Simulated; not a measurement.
# CdF2 (Fm-3m): the gap up the ladder of methods, part 2 of 2

Wanted: a ladder of band gaps for CdF2 (Fm-3m), from density functionals to G0W0.

Density functionals, hybrids and G0W0, plane waves, PAW. Known limits of the many-body steps: finite bands, screening cutoff and k mesh; no spin-orbit coupling in G0W0; d shells not analysed.

So far. Step 6 (PBE0 on the 6×6×6 mesh): Over mesh and listed points the gap is 5.953 eV, from k = (0.500, 0.250, 0.750) to k = Γ. The least direct gap found is 6.535 eV, at k = Γ. On the 6×6×6 mesh alone the same run gives 5.973 eV, so that mesh misses an edge of PBE0: 5.973 − 5.953 = +0.020 eV. PBE0 against HSE06: 5.953 − 5.203 = +0.750 eV, with the same mesh, files and cutoff, and both edges at the same k points.

In doubt: masses and optical values from hybrid runs of this build are listed as unsure (step 9), which bears on the screening that GW takes from such a start.

**8. G0W0@PBE, 6×6×6 mesh, 251 empty bands, screening to 200 eV, PAW set soft_1 files**

G0W0 replaces the xc potential by a self-energy built once from the orbitals of the start. Levels are corrected in the window of bands that the input names, at points of the mesh.

This step: G0W0 on PBE, plane waves, PAW; PAW set soft_1.

The input, input.yaml:

```yaml
crystal:
  lattice:
    - [0.0, 2.694, 2.694]
    - [2.694, 0.0, 2.694]
    - [2.694, 2.694, 0.0]
  atoms:
    - { symbol: Cd, position: [0.0, 0.0, 0.0] }
    - { symbol: F, position: [0.25, 0.25, 0.25] }
    - { symbol: F, position: [0.75, 0.75, 0.75] }
kpoints:
  mp_grid: { grid: [6, 6, 6] }
hamiltonian:
  xc: pbe
  pseudopotentials: { kind: paw, paw: { folder: soft_1 } }
scf:
  occupations: { method: fixed }
gw:
  n_empty_bands: 251
  ecut_chi: 200.0
  qp_bands: [v2, c2]
  qp_kpoints: band_edges
  screening: { model: contour_deformation }
```

On the command line:

```sh
> dft run input.yaml --threads 24 --pin off --max-ram 82944MiB --backend cuda --events-out ev --progress --plain --runs-dir out --devices 1 --max-vram 78GiB
```

Numbers of over 12 decimals in the logs are rounded to 6 here.

What it wrote:

```text
GPUs: using 1 of 1 available (devices: 1).
[...]
Crystal: 3 atoms, lattice volume = 39.104 Å³
Basis set: ecut = 420 eV, 749 PW (Γ)
Bands: 21, of which v1, the nominal top of the filled ones, is band 17 counted from 1 (16 counted from 0)
Symmetry: 48 space group operations
[...]
k-points: 16 of 216
[...]
3    18     13.6270   -13.0369    -4.0707   -18.4820  0.8196    15.0240    15.0014  root
[...]
15    16      5.8483   -31.9864     6.0592   -24.3668  0.7476     4.2433     4.2880  root
    15    17      6.4110   -33.4992     5.7875   -26.1523  0.7614     4.8133     4.8517  root
    15    18     14.5083   -12.3589    -4.4874   -18.3170  0.8174    16.0078    15.9788  root
    15    19     17.1123    -8.2097    -4.3973   -13.6512  0.8298    18.1741    18.1564  root
[key lines of the parts left out:]
SCF converged after 8 iterations
Free energy (F): -9872.213641 eV
Fermi energy:    6.410965 eV
```

The job ended after 6.4 s (1 × NVIDIA GB200 (shared by 2 runs) with 24 threads of Arm Neoverse V2, shared host; peak memory 1.4 GiB).

This step gave:

| Property | Result |
| --- | --- |
| bands summed | 268 |
| RPA ε∞ on this mesh (eigenvalues) | 2.760, 2.760, 2.760 |
| plane waves in the screening matrix | 259 |
| G0W0 gap over the corrected points | 5.463 eV |
| k of the valence top | 0.1667, -0.5, -0.3333 |
| k of the conduction bottom | 0, 0, 0 |
| starting gap on the mesh | 3.118 eV |
| Z at the valence top | 0.7614 |
| Z at the conduction bottom | 0.8563 |
| least direct G0W0 gap over the corrected points | 6.121 eV |

Over all 16 irreducible mesh points the G0W0 gap is 5.463 eV, from k = (0.167, -0.500, -0.333) to k = Γ. The PBE gap of this run on the mesh is 3.118 eV. The two states that bound the G0W0 gap lie that far apart at the start, so the correction of the gap is 5.463 − 3.118 = +2.345 eV.

**9. G0W0@HSE06, 6×6×6 mesh, 116 empty bands, screening to 120 eV, PAW set soft_1 files**

This step: G0W0 on HSE06, plane waves, PAW; PAW set soft_1.

input.yaml, as its differences from that of step 8:

```diff
@@ -12,3 +12,3 @@
 hamiltonian:
-  xc: pbe
+  xc: hse06
   pseudopotentials: { kind: paw, paw: { folder: soft_1 } }
@@ -17,4 +17,4 @@
 gw:
-  n_empty_bands: 251
-  ecut_chi: 200.0
+  n_empty_bands: 116
+  ecut_chi: 120
   qp_bands: [v2, c2]
```

What it wrote:

```text
GPUs: using 1 of 1 available (devices: 1).
[...]
Crystal: 3 atoms, lattice volume = 39.104 Å³
Basis set: ecut = 420 eV, 749 PW (Γ)
Bands: 21, of which v1, the nominal top of the filled ones, is band 17 counted from 1 (16 counted from 0)
Symmetry: 48 space group operations
[...]
k-points: 16 of 216
[...]
3    16      4.4308   -34.2730     5.0584   -28.5752  0.8150     3.7878     3.7913  root
     3    17      4.4308   -34.2730     5.0584   -28.5752  0.8150     3.7878     3.7913  root
     3    18     14.4130   -12.0001    -3.6992   -16.9974  0.8610    15.7212    15.7111  root
[...]
15    16      4.2636   -32.0062     5.3520   -26.1158  0.7998     3.7224     3.7252  root
    15    17      4.8609   -33.4980     5.1612   -27.8127  0.8099     4.3346     4.3369  root
    15    18     15.4006   -11.4892    -4.0008   -16.8362  0.8589    16.7588    16.7467  root
    15    19     17.8445    -7.7563    -3.9086   -12.5797  0.8680    18.7642    18.7592  root
```

Run time: 11 s. Hardware: 1 × NVIDIA GB200 (shared by 2 runs) with 24 threads; peak memory 1.3 GiB; 40 s of CPU time.

Numbers from this step:

```yaml
bands_summed: 133
rpa_eps_infinity_on_this_mesh_eigenvalues: 2.307, 2.307, 2.307
plane_waves_in_the_screening_matrix: 113
g0w0_gap_over_the_corrected_points: 6.486 eV
k_of_the_valence_top: 0.1667, -0.5, -0.3333
k_of_the_conduction_bottom: 0, 0, 0
starting_gap_on_the_mesh: 5.223 eV
z_at_the_valence_top: 0.8099
z_at_the_conduction_bottom: 0.8865
least_direct_g0w0_gap_over_the_corrected_points: 7.206 eV
```

Over all 16 irreducible mesh points the G0W0 gap is 6.486 eV, from k = (0.167, -0.500, -0.333) to k = Γ. The HSE06 gap of this run on the mesh is 5.223 eV. The two states that bound the G0W0 gap lie that far apart at the start, so the correction of the gap is 6.486 − 5.223 = +1.263 eV. G0W0@HSE06 against G0W0@PBE with 133 bands (a further run, in the table below): 6.486 − 5.341 = +1.145 eV, with the same mesh, files and cutoffs, and both edges at the same k points.

**10. G0W0@LDA, 6×6×6 mesh, 116 empty bands, screening to 120 eV, PAW set soft_1 files**

This step: G0W0 on LDA, plane waves, PAW; PAW set soft_1.

input.yaml, as its differences from that of step 9:

```diff
@@ -12,4 +12,4 @@
 hamiltonian:
-  xc: hse06
-  pseudopotentials: { kind: paw, paw: { folder: soft_1 } }
+  xc: lda
+  pseudopotentials: { kind: paw, paw: { folder: soft_1 }, xc_functional: pbe }
 scf:
```

What it wrote:

```text
GPUs: using 1 of 1 available (devices: 1).
[...]
Crystal: 3 atoms, lattice volume = 39.104 Å³
Basis set: ecut = 420 eV, 749 PW (Γ)
Bands: 21, of which v1, the nominal top of the filled ones, is band 17 counted from 1 (16 counted from 0)
Symmetry: 48 space group operations
[...]
k-points: 16 of 216
[...]
3    18     12.9255   -13.3287    -4.0375   -19.2161  0.8142    14.8233    14.7753  root
[...]
15    16      5.3800   -31.8826     6.2389   -24.4433  0.7444     4.1526     4.1796  root
    15    17      5.9666   -33.4529     5.9618   -26.2741  0.7591     4.7256     4.7496  root
    15    18     13.7814   -12.5811    -4.4747   -19.0304  0.8118    15.8192    15.7560  root
    15    19     16.3555    -8.3940    -4.4936   -14.4657  0.8260    17.9589    17.9336  root
[key lines of the parts left out:]
SCF converged after 8 iterations
Free energy (F): -9706.378286 eV
Fermi energy:    5.966551 eV
```

Wall time 4 s (1 × NVIDIA GB200 (shared by 2 runs) with 24 threads); peak memory 1.2 GiB.

Numbers from this step:

- bands summed: 133
- RPA ε∞ on this mesh (eigenvalues): 2.912, 2.912, 2.912
- plane waves in the screening matrix: 113
- G0W0 gap over the corrected points: 5.337 eV
- k of the valence top: 0.1667, -0.5, -0.3333
- k of the conduction bottom: 0, 0, 0
- starting gap on the mesh: 2.828 eV
- Z at the valence top: 0.7591
- Z at the conduction bottom: 0.8529
- least direct G0W0 gap over the corrected points: 5.987 eV

Over all 16 irreducible mesh points the G0W0 gap is 5.337 eV, from k = (0.167, -0.500, -0.333) to k = Γ. The LDA gap of this run on the mesh is 2.828 eV. The two states that bound the G0W0 gap lie that far apart at the start, so the correction of the gap is 5.337 − 2.828 = +2.509 eV. G0W0@LDA against G0W0@HSE06 with 133 bands: 5.337 − 6.486 = −1.149 eV, with the same mesh, files and cutoffs, and both edges at the same k points. The program's warnings for this run: metallic iterate.

**11. All levels together**

Each gap is the least one over the points named; times are wall times on shared hosts, not benchmarks. A G0W0 time includes the run's own self-consistent start. Runs with listed points see these and the mesh alone, so an edge that moves elsewhere is missed. Rows marked * are further runs, not shown as steps, whose inputs differ from the G0W0 step on the same start in the columns given; solver thresholds can differ too. Symmetry makes (0.500, 0.250, 0.750) and (0.250, -0.500, -0.250) one point.

```tsv
level	mesh	files, cutoff	bands summed, screening	points	gap (eV)	valence top	conduction bottom	least direct gap (eV)	time
LDA	8×8×8	soft_1 PAW, 420 eV	-	mesh and listed points	2.808	(0.500, 0.250, 0.750)	Γ	3.283	1.5 s
PBE	8×8×8	soft_1 PAW, 420 eV	-	mesh and path	3.099	(0.500, 0.250, 0.750)	Γ	3.596	1.4 s
PBE+SOC	8×8×8	soft_1 PAW, 420 eV	-	mesh and listed points	3.095	(0.500, 0.250, 0.750)	Γ	3.510	1.7 s
HSE06	6×6×6	soft_1 PAW, 420 eV	-	mesh and listed points	5.203	(0.500, 0.250, 0.750)	Γ	5.784	3.4 s
PBE0	6×6×6	soft_1 PAW, 420 eV	-	mesh and listed points	5.953	(0.500, 0.250, 0.750)	Γ	6.535	3.2 s
DDH-PBE0	6×6×6	soft_1 PAW, 420 eV	-	mesh and listed points	7.161	(0.500, 0.250, 0.750)	Γ	7.773	5.2 s
G0W0@PBE*	6×6×6	soft_1 PAW, 420 eV	58, 60 eV	all 16 irreducible mesh points	5.501	(0.167, -0.500, -0.333)	Γ	6.170	3 s
G0W0@PBE*	6×6×6	soft_1 PAW, 420 eV	133, 120 eV	all 16 irreducible mesh points	5.341	(0.167, -0.500, -0.333)	Γ	6.020	4.8 s
G0W0@PBE	6×6×6	soft_1 PAW, 420 eV	268, 200 eV	all 16 irreducible mesh points	5.463	(0.167, -0.500, -0.333)	Γ	6.121	6.4 s
G0W0@PBE*	4×4×4	soft_1 PAW, 420 eV	133, 120 eV	all 8 irreducible mesh points	5.326	(0.250, -0.500, -0.250)	Γ	6.026	2 s
G0W0@HSE06	6×6×6	soft_1 PAW, 420 eV	133, 120 eV	all 16 irreducible mesh points	6.486	(0.167, -0.500, -0.333)	Γ	7.206	11 s
G0W0@LDA	6×6×6	soft_1 PAW, 420 eV	133, 120 eV	all 16 irreducible mesh points	5.337	(0.167, -0.500, -0.333)	Γ	5.987	4 s
```

**12. Results**

| Property | Result |
| --- | --- |
| LDA, over mesh and listed points | 2.808 eV |
| PBE, over mesh and path | 3.099 eV |
| PBE+SOC, over mesh and listed points | 3.095 eV |
| HSE06, over mesh and listed points | 5.203 eV |
| PBE0, over mesh and listed points | 5.953 eV |
| DDH-PBE0, over mesh and listed points | 7.161 eV |
| G0W0@PBE (268 bands, 6×6×6), over all 16 irreducible mesh points | 5.463 eV |
| G0W0@HSE06, over all 16 irreducible mesh points | 6.486 eV |
| G0W0@LDA, over all 16 irreducible mesh points | 5.337 eV |
| known limits | finite bands, screening cutoff and k mesh; no spin-orbit coupling in G0W0; d shells not analysed |

In words: The rows run from 2.808 eV (LDA) to 7.161 eV (DDH-PBE0). They differ in mesh, bands and screening cutoff of G0W0 and the points over which the gap was sought as well as in level, so only pairs that share these are like for like. PBE against LDA: 3.099 − 2.808 = +0.291 eV, with the same mesh, files and cutoff, and both edges at the same k points. PBE+SOC against PBE: 3.095 − 3.099 = −0.004 eV, with the same mesh, set of files (read in its fully relativistic form for the spin-orbit run) and cutoff, and both edges at the same k points. The spin-orbit run sees mesh and listed points alone, so its gap is an upper bound: the coupling can move an edge off these points, and the change over the zone, its sign included where it is small, is not known. PBE0 against HSE06: 5.953 − 5.203 = +0.750 eV, with the same mesh, files and cutoff, and both edges at the same k points. DDH-PBE0 against PBE0: 7.161 − 5.953 = +1.208 eV, with the same mesh, files and cutoff, and both edges at the same k points. G0W0@HSE06 against G0W0@PBE with 133 bands: 6.486 − 5.341 = +1.145 eV, with the same mesh, files and cutoffs, and both edges at the same k points. G0W0@LDA against G0W0@HSE06 with 133 bands: 5.337 − 6.486 = −1.149 eV, with the same mesh, files and cutoffs, and both edges at the same k points. The dielectric-dependent hybrid took 0.351 of exact exchange, against 0.25 in PBE0. G0W0@PBE (268 bands, 6×6×6) moves the gap of its own start on the mesh by 5.463 − 3.118 = +2.345 eV, between the same two levels. Over mesh and path, PBE puts the valence top at k = (0.500, 0.250, 0.750), where no G0W0 correction was computed. The G0W0 gap over the whole zone is therefore not known from this run; at its settings it can only be equal to or under the 5.463 eV found, and no correction is carried over from another point. For the start itself the gap is 3.099 eV over mesh and path and 3.118 eV on the mesh of the G0W0 run, in runs that differ in mesh (8×8×8 and 6×6×6). G0W0@HSE06 moves the gap of its own start on the mesh by 6.486 − 5.223 = +1.263 eV, between the same two levels. Over mesh and listed points, HSE06 puts the valence top at k = (0.500, 0.250, 0.750), where no G0W0 correction was computed. The G0W0 gap over the whole zone is therefore not known from this run; at its settings it can only be equal to or under the 6.486 eV found, and no correction is carried over from another point. For the start itself the gap is 5.203 eV over mesh and listed points and 5.223 eV on the mesh of the G0W0 run. G0W0@LDA moves the gap of its own start on the mesh by 5.337 − 2.828 = +2.509 eV, between the same two levels. Over mesh and listed points, LDA puts the valence top at k = (0.500, 0.250, 0.750), where no G0W0 correction was computed. The G0W0 gap over the whole zone is therefore not known from this run; at its settings it can only be equal to or under the 5.337 eV found, and no correction is carried over from another point. For the start itself the gap is 2.808 eV over mesh and listed points and 2.828 eV on the mesh of the G0W0 run, in runs that differ in mesh (8×8×8 and 6×6×6). What spin-orbit coupling does to the G0W0 levels was not computed, so no sum with the G0W0 gap is formed. For G0W0@PBE: from 58 bands and 60 eV to 268 bands and 200 eV the gap moves by 5.463 − 5.501 = −0.038 eV (rung by rung 5.501, 5.341, 5.463 eV); bands and screening cutoff rise together, so their parts are not told apart. The gap turns back along the series (5.501, 5.341, 5.463 eV), so no line is drawn and the limit is not known. The other G0W0 rows are shown at one basis each (133 bands), so their distance from the limit is not known here. With the 4×4×4 mesh in place of the 6×6×6 mesh and all else as in the G0W0@PBE row with 133 bands, the gap differs by 5.326 − 5.341 = −0.015 eV, and that of the start by 3.098 − 3.118 = −0.020 eV; an edge lies at another k point, so this need not be the shift of one pair of states. For G0W0@LDA: the program's warnings for this run: metallic iterate. The G0W0 runs are scalar-relativistic. One-shot GW is known to converge slowly in bands for compounds with shallow d shells. The cell holds Cd; the filling of the d shell and its place against the gap were not analysed here. G0W0@PBE runs of this series with other atomic data on the same mesh, not shown as steps, give 5.345 eV (hard PAW, 1050 eV, 133 bands, screening to 120 eV; the table's row with the same empty bands and screening cutoff has 5.341 eV); where bands and cutoffs differ too, the part of the files is not isolated.

[Paths, hosts, dates, memory and timing lines, banners, echoed tables and standing remarks are left out of the program output.]

[Logs are printed without paths, hosts, clocks, repeated set-up lines and the standing remarks that a program may print on its own settings, such as how far it seeks lower states.]

[Runs of the session that timed out or met a known fault of the program may be left out.]

[Cells called generated may have been cut or substituted from an entry of the Crystallography Open Database or the Materials Project.]

[Hosts, paths, dates, database ids (printed as entryN), source tags and the programs' standing remarks are cut or masked in the printed files.]

[Where an RPA ε∞ is given, it is that of the G0W0 mesh and is not shown converged in it. Names of k-points follow the symmetry that the program found, which can be lower than the space group named. Band edges on a path are those of the sampled points; other points can move an edge, and change direct to indirect where valleys lie close.]

[Hybrid gaps are those of their k-mesh and are not shown converged in it.]
